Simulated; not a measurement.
**Magnetic state of Mn3ZnN from several starts**

Aim: find out whether Mn3ZnN carries moments, and which collinear order costs least.

Method: PBEsol; plane-wave spin-polarised DFT, collinear, PAW, self-consistent single point; PAW set soft_1.

## (1) Starting point

It takes space group Pm-3m (No. 221, cubic). Conventional cell: a = 3.902 Å, b = 3.902 Å, c = 3.902 Å, α = 90.00°, β = 90.00°, γ = 90.00°. Mn has 2 N at 1.95 Å nearest. Nearest to Zn lie 12 Mn at 2.76 Å. N has 6 Mn at 1.95 Å nearest. Farther neighbours and most contacts between anions are not listed.

## (2) Run 1 (ferro +++)

A self-consistent run from these starting moments shows which magnetic state they lead to.

All moments start parallel, the simplest order.

input.yaml reads:

```yaml
crystal:
  lattice:
    - [3.902, 0.0, 0.0]
    - [0.0, 3.902, 0.0]
    - [0.0, 0.0, 3.902]
  atoms:
    - { symbol: Mn, position: [0.0, 0.5, 0.5], spin: 3.5 }
    - { symbol: Mn, position: [0.5, 0.0, 0.5], spin: 3.5 }
    - { symbol: Mn, position: [0.5, 0.5, 0.0], spin: 3.5 }
    - { symbol: Zn, position: [0.0, 0.0, 0.0] }
    - { symbol: "N", position: [0.5, 0.5, 0.5] }
magnetization:
  spin_polarized: true
kpoints:
  mp_grid: { grid: [10, 10, 10] }
hamiltonian:
  xc: pbesol
  pseudopotentials: { kind: paw, paw: { folder: soft_1 }, xc_functional: pbe }
scf:
  occupations: { method: fermi_dirac, width: 0.1 }
  lower_state_search: "off"
checkpoint:
  write: ground.run
  compress: false
  write_wavefunctions: false
  write_every: 100000
output:
  write_density: true
  write_potential: true
  elf: true
  volumetric_format: npy
```

Launch:

```sh
$ dft run input.yaml --threads 4 --pin off --max-ram 8192MiB --backend cpu --events-out ev --progress --plain --runs-dir out
```

Numbers of over 12 decimals in the logs are rounded to 6 here.

The log of the run:

```text
Engine: dft, aarch64-unknown-linux-gnu
Pseudopotentials: kind: paw
Pseudopotential: Mn, paw, valence charge 15, recommended cutoff 420 eV (normal), soft_1/Mn.paw
Pseudopotential: Zn, paw, valence charge 12, recommended cutoff 420 eV (normal), soft_1/Zn.paw
Pseudopotential: N, paw, valence charge 5, recommended cutoff 420 eV (normal), soft_1/N.paw
Functional definition: PBEsol
  exchange = pbesol_x
  correlation = pbesol_c
Crystal: 5 atoms, lattice volume = 59.410 Å³
Basis set: ecut = 420 eV, 1189 PW (Γ)
Bands: 44, of which v1, the nominal top of the filled ones, is band 31 counted from 1 (30 counted from 0)
Symmetry: 48 space group operations
Space group: Pm-3m (ITA 221), of the structure as read, at distance tolerance 3.9e-5 Å
Magnetic group: BNS 221.92 (UNI 1594), of the structure as read, at distance tolerance 3.9e-5 Å
k-points: 56 of 1000
Non-local potential: Mn, projectors of the file, l = 0: 3, l = 1: 2, l = 2: 3, l = 3: 1
Non-local potential: Zn, projectors of the file, l = 0: 2, l = 1: 2, l = 2: 3, l = 3: 1
Non-local potential: N, projectors of the file, l = 0: 2, l = 1: 2, l = 2: 1
PAW form: soft (Blöchl's): semilocal exchange-correlation on the pseudo side does not see the compensation charge
PAW frozen core: Mn, regenerated for the run's functional, and the local potential with it (the file was generated under x = pbe(κ = 0.804, μ = 0.219515), c = pbe(β = 0.066725))
PAW frozen core: Zn, regenerated for the run's functional, and the local potential with it (the file was generated under x = pbe(κ = 0.804, μ = 0.219515), c = pbe(β = 0.066725))
PAW frozen core: N, regenerated for the run's functional, and the local potential with it (the file was generated under x = pbe(κ = 0.804, μ = 0.219515), c = pbe(β = 0.066725))
PAW one-centre angular grid: Mn, 590 points (default); XC on 64 Gauss nodes
PAW one-centre angular grid: Zn, 590 points (default); XC on 64 Gauss nodes
PAW one-centre angular grid: N, 110 points (default); XC on 64 Gauss nodes
Initial density: superposition of atomic densities (chi_scale 0.1, normalization cell, long waves kept (reshape's long-wave potential 0.02 eV rms))
Starting moments: Σ|m| = 10.5 μB on 3 of 5 sites
Initial wavefunctions: pseudopotential atomic-orbital guess
Functional: x = pbesol(κ = 0.804, μ = 0.123457), c = pbesol(β = 0.046)
SCF iter   1: F=—  HF=-15267.091129 eV  |F-HF|=—  |Δ(HF+E_count)|=         —  Δρ=5.92e-2 (↑4.23e-2 ↓5.92e-2)  dr2=4.45e0  dr2_m=2.66e-1  M=8.814 μB ∫|m|=9.285 μB  β_m=0.30  ethr=3.10e-3  ⟨swp⟩=6.3  Hψ=18399  notcnv=0
preconditioner: auto → Kerker (q_TF=auto, 2.748 Å⁻¹)  [metal: Δε(μ)=0.006 eV  Ē_g=8.846 eV  σ=0.100 eV  W_gap=0.01  n_scr=18 (ndim 8)  ℏωp=29.7 eV  f_vac=0.000  D(μ)=3.81/eV (n_scr^D=32)]
spin=Collinear: Kerker preconditioning applied to the charge; magnetization (m = ρ↑ − ρ↓) channel mixes plain (no charge-response kernel on spin).
SCF iter   2: F=—  HF=-15266.576419 eV  |F-HF|=—  |Δ(HF+E_count)|=   5.15e-1  Δρ=3.28e-2 (↑2.22e-2 ↓3.28e-2)  dr2=6.07e-1  dr2_m=2.88e-1  M=8.741 μB ∫|m|=9.246 μB  β_m=0.30  ethr=3.10e-3  ⟨swp⟩=2.7  Hψ=8807  notcnv=0  defer=267
Mixer restart at iter 2: flushing history
spin-set hold released at iteration 2 (the charge has settled, or the pull on large starting moments outlasts its swing): the magnetisation degrees of freedom join the quasi-Newton model from the next iteration; the mixer history was flushed
SCF iter   3: F=—  HF=-15266.562886 eV  |F-HF|=—  |Δ(HF+E_count)|=   1.35e-2  Δρ=2.51e-2 (↑1.94e-2 ↓2.51e-2)  dr2=2.79e-1  dr2_m=2.16e-1  M=8.592 μB ∫|m|=9.121 μB  β_m=0.64  ethr=9.79e-4  ⟨swp⟩=1.8  Hψ=6090  notcnv=0  defer=265
SCF iter   4: F=—  HF=-15266.593276 eV  |F-HF|=—  |Δ(HF+E_count)|=   3.04e-2  Δρ=1.19e-2 (↑5.52e-3 ↓1.19e-2)  dr2=5.19e-2  dr2_m=3.45e-2  M=8.022 μB ∫|m|=8.642 μB  β_m=0.69  ethr=4.51e-4  ⟨swp⟩=2.5  Hψ=8138  notcnv=0  defer=265
SCF iter   5: F=—  HF=-15266.610470 eV  |F-HF|=—  |Δ(HF+E_count)|=   1.72e-2  Δρ=1.51e-2 (↑1.51e-2 ↓4.24e-3)  dr2=7.88e-2  dr2_m=4.27e-2  M=7.683 μB ∫|m|=8.313 μB  β_m=0.85  ethr=8.37e-5  ⟨swp⟩=2.0  Hψ=9914  notcnv=0  defer=267
SCF iter   6: F=—  HF=-15266.622252 eV  |F-HF|=—  |Δ(HF+E_count)|=   1.18e-2  Δρ=5.47e-3 (↑5.47e-3 ↓5.10e-3)  dr2=1.43e-2  dr2_m=1.03e-2  M=7.235 μB ∫|m|=7.872 μB  β_m=0.86  ethr=8.37e-5  ⟨swp⟩=2.0  Hψ=7678  notcnv=0  defer=267
SCF iter   7: F=—  HF=-15266.624851 eV  |F-HF|=—  |Δ(HF+E_count)|=   2.60e-3  Δρ=2.98e-3 (↑9.25e-4 ↓2.98e-3)  dr2=5.85e-3  dr2_m=8.81e-4  M=7.002 μB ∫|m|=7.635 μB  β_m=0.86  ethr=2.30e-5  ⟨swp⟩=2.0  Hψ=9646  notcnv=0  defer=269
SCF iter   8: F=—  HF=-15266.624787 eV  |F-HF|=—  |Δ(HF+E_count)|=   6.44e-5  Δρ=2.21e-3 (↑2.14e-3 ↓2.21e-3)  dr2=3.44e-3  dr2_m=8.11e-4  M=6.906 μB ∫|m|=7.536 μB  β_m=0.75  ethr=9.43e-6  ⟨swp⟩=2.0  Hψ=6810  notcnv=0  defer=269
SCF iter   9: F=—  HF=-15266.624015 eV  |F-HF|=—  |Δ(HF+E_count)|=   7.72e-4  Δρ=1.60e-3 (↑1.60e-3 ↓7.24e-4)  dr2=4.99e-4  dr2_m=6.89e-4  M=6.830 μB ∫|m|=7.460 μB  β_m=0.84  ethr=5.56e-6  ⟨swp⟩=2.0  Hψ=5986  notcnv=0  defer=269
SCF iter  10: F=—  HF=-15266.624459 eV  |F-HF|=—  |Δ(HF+E_count)|=   4.45e-4  Δρ=4.00e-4 (↑4.00e-4 ↓1.22e-4)  dr2=1.17e-4  dr2_m=2.23e-5  M=6.702 μB ∫|m|=7.330 μB  β_m=0.92  ethr=8.05e-7  ⟨swp⟩=2.1  Hψ=8505  notcnv=0  defer=266
SCF iter  11: F=—  HF=-15266.624448 eV  |F-HF|=—  |Δ(HF+E_count)|=   1.19e-5  Δρ=4.62e-5 (↑4.05e-5 ↓4.62e-5)  dr2=5.85e-6  dr2_m=1.20e-7  M=6.681 μB ∫|m|=7.308 μB  β_m=0.96  ethr=1.89e-7  ⟨swp⟩=1.5  Hψ=5584  notcnv=0  defer=266
SCF iter  12: F=—  HF=-15266.624446 eV  |F-HF|=—  |Δ(HF+E_count)|=   1.30e-6  Δρ=1.63e-5 (↑1.37e-5 ↓1.63e-5)  dr2=3.30e-7  dr2_m=2.48e-8  M=6.685 μB ∫|m|=7.311 μB  β_m=0.91  ethr=9.43e-9  ⟨swp⟩=2.1  Hψ=5563  notcnv=0  defer=266
SCF iter  13: F=-15266.624446 eV  HF=-15266.624446 eV  |F-HF|=9.88e-10  |Δ(HF+E_count)|=   7.57e-8  Δρ=6.04e-6 (↑6.04e-6 ↓4.00e-6)  dr2=1.81e-8  dr2_m=6.87e-9  M=6.686 μB ∫|m|=7.313 μB  ethr=1.61e-10  ⟨swp⟩=8.5  Hψ=14462  notcnv=0
SCF 1 converged in 13 iterations: F = -15266.624446 eV  dr2 = 1.81e-8
  greatest PAW one-centre occupation: 1.001 electrons in one spin orbital (limit 2), on the Mn atom at site 1 (counted from 0), in its partial waves of l = 1
SCF converged after 13 iterations
Magnetization: 6.6862 μB (34.3431 up, 27.6569 down)
Absolute magnetization: 7.3225 μB (∫|ρ↑−ρ↓|, with the PAW one-centre terms)
Spin contamination: 0.1242 ħ² per cell (⟨S²⟩ above its minimum at these occupations)
Per-site moments (μB) at R_I (Å): [(2.011980, 0.804788), (2.011980, 0.804788), (2.011980, 0.804788), (-0.083845, 1.138141), (-0.117638, 0.804788)]
Free energy (F): -15266.624446 eV
Harris-Foulkes:  -15266.624446 eV  (|F-HF|=9.88e-10)
Internal energy: -15266.433798 eV  (E = F + TS)
E sigma→0 (E₀):  -15266.529122 eV
Entropy (-TS):   -0.190648 eV (-38.130 meV/atom)
Fermi energy:    14.786127 eV
--- Per-component energies (eV) ---
  E_band       = -599.141726
  E_kinetic    = 1230.275540
  E_local      = -8181.811730  (includes V_loc(G=0)·N_el)
  E_nonlocal   = 2234.794206
  E_hartree    = 3073.439728
  E_xc         = -461.148728
  E_vxc        = -543.008546  (∫ρ·V_xc dr)
  E_paw        = -5875.650637  (= ΣΔE_a)
  E_vpaw       = -1486.285567  (= ΣTr[D̂ρ^β])
  E_aug_tail   = 0.001094  (compensation charges beyond the density's cutoff)
  E_ewald      = -7287.667677
  E_core_change = 1.334406  (= ΣΔE_core)
  E_smearing   = -0.190648  (= −TS)
  E_closure    = -0.000000  (closes the sum)
  Σ components = -15266.624446   (vs F -15266.624446, Δ=0.00e0)
--- Band table (eV; the first three rows and the last of 112) ---
  k-point 0 ↑: bands = [... 27 lower, 13.5344, 13.5344, 13.5344, 13.6314, 13.6314, 14.6038, 14.6707, 14.6707, ... 9 higher]
  k-point 1 ↑: bands = [... 27 lower, 13.5022, 13.5022, 13.5138, 13.6310, 13.6880, 14.5578, 14.6624, 14.6624, ... 9 higher]
  k-point 2 ↑: bands = [... 27 lower, 13.4441, 13.4441, 13.4587, 13.6283, 13.6334, 14.4238, 14.6423, 14.6423, ... 9 higher]
  k-point 55 ↓: bands = [... 27 lower, 14.4414, 14.6961, 14.6961, 14.6961, 16.3325, 16.3325, 16.8266, 16.8266, ... 9 higher]
```

Wall time 6.8 s (4 threads of Arm Neoverse V1, shared host); peak memory 0.5 GiB.

The column dr2 measures how far the density is from self-consistency, as an energy; F and HF (Harris–Foulkes) agree once it is small.

Site moment by atom:

```csv
atom,site moment (μB)
Mn1,2.01
Mn2,2.01
Mn3,2.01
Zn4,-0.08
N5,-0.12
```

The run ends ferromagnetic, with moments up to 2.01 μB.

Spin density in the ac plane at fractional y = 0.500, with atoms of Mn and N within 0.2 Å of it.

Ten even steps from '0' (-0.1 e/Å³) to '9' (4.5 e/Å³), each cell a mean:
```
00000246410000
00000012100000
00000000000000
00000000000000
11000000000001
63100000000014
95100000000026
73100000000014
21000000000002
00000000000000
00000000000000
00000011100000
00000135310000
00000279610000
```
Columns run along a (3.9 Å), rows up along c (3.9 Å). Atoms in or near the plane, at fractional coordinates: Mn at (0.00, 0.50), Mn at (0.50, 0.00), N at (0.50, 0.50).

Valence density in the ac plane at fractional y = 0.500, with atoms of Mn and N within 0.2 Å of it. It is the smooth field of the valence electrons, not physical close to the nuclei.

Ten even steps from '0' (0 e/Å³) to '9' (27 e/Å³), each cell a mean:
```
00000157410000
00000012100000
00000000000000
00000000000000
10000000000001
53000001000014
95100011100027
74100011000015
21000000000001
00000000000000
00000000000000
00000011000000
00000145300000
00000279510000
```
Columns run along a (3.9 Å), rows up along c (3.9 Å). Atoms in or near the plane, at fractional coordinates: Mn at (0.00, 0.50), Mn at (0.50, 0.00), N at (0.50, 0.50).

ELF in the ac plane at fractional y = 0.500, with atoms of Mn and N within 0.2 Å of it. It is the smooth field of the valence electrons, not physical close to the nuclei.

Ten even steps from '0' (0.10) to '9' (0.78), each cell a mean:
```
33212589741123
22211355421122
11211111111211
11112345432111
54114899973124
87316975894147
98417930595159
97316963794158
65215999983135
22113567642112
11111111111111
22211234311222
33212578741123
33212699851123
```
Columns run along a (3.9 Å), rows up along c (3.9 Å). Atoms in or near the plane, at fractional coordinates: Mn at (0.00, 0.50), Mn at (0.50, 0.00), N at (0.50, 0.50).

## (3) Start 2: ferri ++−

Now an order with opposed moments, at the same cutoff and smearing.

input.yaml, the sections that differ from step 2:

```yaml
crystal:
  lattice:
    - [3.902, 0.0, 0.0]
    - [0.0, 3.902, 0.0]
    - [0.0, 0.0, 3.902]
  atoms:
    - { symbol: Mn, position: [0.0, 0.5, 0.5], spin: 3.5 }
    - { symbol: Mn, position: [0.5, 0.0, 0.5], spin: 3.5 }
    - { symbol: Mn, position: [0.5, 0.5, 0.0], spin: -3.5 }
    - { symbol: Zn, position: [0.0, 0.0, 0.0] }
    - { symbol: "N", position: [0.5, 0.5, 0.5] }
# magnetization, kpoints, hamiltonian, scf, checkpoint: as in step 2
# output: removed
```

The log of the run:

```text
[...]
Crystal: 5 atoms, lattice volume = 59.410 Å³
Basis set: ecut = 420 eV, 1189 PW (Γ)
Bands: 44, of which v1, the nominal top of the filled ones, is band 31 counted from 1 (30 counted from 0)
Symmetry: 16 space group operations
[...]
k-points: 126 of 1000
[...]
Starting moments: Σ|m| = 10.5 μB on 3 of 5 sites
[...]
SCF iter   1: F=—  HF=-15267.064686 eV  |F-HF|=—  |Δ(HF+E_count)|=         —  Δρ=5.23e-2 (↑4.28e-2 ↓5.23e-2)  dr2=3.95e0  dr2_m=2.44e-1  M=2.942 μB ∫|m|=9.346 μB  β_m=0.30  ethr=3.10e-3  ⟨swp⟩=5.5  Hψ=41377  notcnv=0  defer=13
[...]
SCF iter  19: F=-15266.740955 eV  HF=-15266.740955 eV  |F-HF|=1.21e-8  |Δ(HF+E_count)|=   2.05e-9  Δρ=2.46e-6 (↑2.46e-6 ↓2.03e-6)  dr2=1.29e-8  dr2_m=9.84e-11  M=0.979 μB ∫|m|=7.151 μB  ethr=1.61e-10  ⟨swp⟩=2.0  Hψ=16575  notcnv=0
SCF 1 converged in 19 iterations: F = -15266.740955 eV  dr2 = 1.29e-8
[...]
SCF converged after 19 iterations
Magnetization: 0.9792 μB (31.4896 up, 30.5104 down)
Absolute magnetization: 7.1633 μB (∫|ρ↑−ρ↓|, with the PAW one-centre terms)
[...]
Per-site moments (μB) at R_I (Å): [(1.703276, 0.804788), (1.703276, 0.804788), (-2.457150, 0.804788), (-0.030565, 1.138141), (-0.027249, 0.804788)]
Free energy (F): -15266.740955 eV
[...]
Internal energy: -15266.576921 eV  (E = F + TS)
E sigma→0 (E₀):  -15266.658938 eV
Entropy (-TS):   -0.164034 eV (-32.807 meV/atom)
Fermi energy:    14.769954 eV
[...]
```

Wall time 17 s (4 threads); peak memory 0.69 GiB; 64 s of CPU time.

Site moment by atom:

```csv
atom,site moment (μB)
Mn1,1.70
Mn2,1.70
Mn3,-2.46
Zn4,-0.03
N5,-0.03
```

The run ends ferrimagnetic, with moments up to 2.46 μB, 23.3 meV an atom below the first run in free energy.

(Part 1 of 2 ends here.)

[Logs and program files are shortened in this print: banners, set-up blocks, solver, clock and traceback lines can be left out without a mark of their own.]

[Logs are printed without paths, hosts, clocks, repeated set-up lines and the standing remarks that a program may print on its own settings, such as how far it seeks lower states.]

[Hosts, paths, dates, database ids (printed as entryN), source tags and the programs' standing remarks are cut or masked in the printed files.]

[Where a cell is said to come from a database of computed structures, the database is the Materials Project.]
